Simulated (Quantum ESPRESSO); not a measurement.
Entries from a set of simulations; values are calculated unless marked as measured.

```xyz
2
Lattice="-2.245 0.000 2.245 0.000 2.245 2.245 -2.245 2.245 0.000" Properties=species:S:1:pos:R:3 pbc="T T T" subject="BP (F-43m): zone-centre phonons" method="DFT LDA, scalar-relativistic, plane waves, JTH PAW pseudopotentials" program="Quantum ESPRESSO 7.5" settings_of_one_run="cutoff 50 Ry, 12×12×12 k-mesh, fixed occupations, response threshold 1.00e-18, field response on, q point (0, 0, 0)" notes="These are harmonic frequencies at zero temperature: anharmonic shifts and linewidths and thermal expansion are left out." space_group_after_relaxation="F-43m" volume_per_atom="11.3 Å³" gap_on_the_k_mesh="1.14 eV" highest_optical_zone_centre_mode_no_lo_to_term="821.4 cm⁻¹" highest_mode_moved_by_the_lo_to_term="828.5 cm⁻¹" mean_high_frequency_dielectric_constant="9.21" largest_born_charge_in_size_third_of_the_trace="0.633 e" mean_static_dielectric_constant="9.37" imaginary_optical_modes_at_the_zone_centre_no_q_mesh_in_this_session="none"
B     0.000    0.000    0.000
P    -1.122    1.122    1.122
```

Measured cost of this study's runs, whether or not they are used above (LDA, BP, 2 atoms), on shared hosts:

| program | run | k-mesh | cutoff | hardware | runs | wall time |
| --- | --- | --- | --- | --- | --- | --- |
| Quantum ESPRESSO's pw.x | SCF | 6×6×6 | 50 Ry | 4 MPI ranks of Arm Neoverse V1 | 1 | 1.6 s |
| Quantum ESPRESSO's pw.x | cell relaxation | 10×10×10 | 60 Ry | 4 MPI ranks of Arm Neoverse V1 | 1 | 9.7 s |
| Quantum ESPRESSO's pw.x | SCF | 12×12×12 | 50 Ry | 4 MPI ranks of Arm Neoverse V1 | 1 | 3.4 s |
| Quantum ESPRESSO's ph.x | phonons by linear response | 12×12×12 | 50 Ry | 4 MPI ranks of Arm Neoverse V1 | 1 | 34 s |
| Quantum ESPRESSO's dynmat.x | zone-centre modes, IR and Raman | 12×12×12 | 50 Ry | 1 thread of Arm Neoverse V1 | 2 | 0.45 s each |

Each time is that of one step. Some steps read the files of earlier runs, which need not all be listed here.

[Host names and launcher messages were left out of these logs when they were recorded.]

[Logs are printed without paths, hosts, clocks, repeated set-up lines and the standing remarks that a program may print on its own settings, such as how far it seeks lower states.]

[Hosts, paths, dates, database ids (printed as entryN), source tags and the programs' standing remarks are cut or masked in the printed files.]
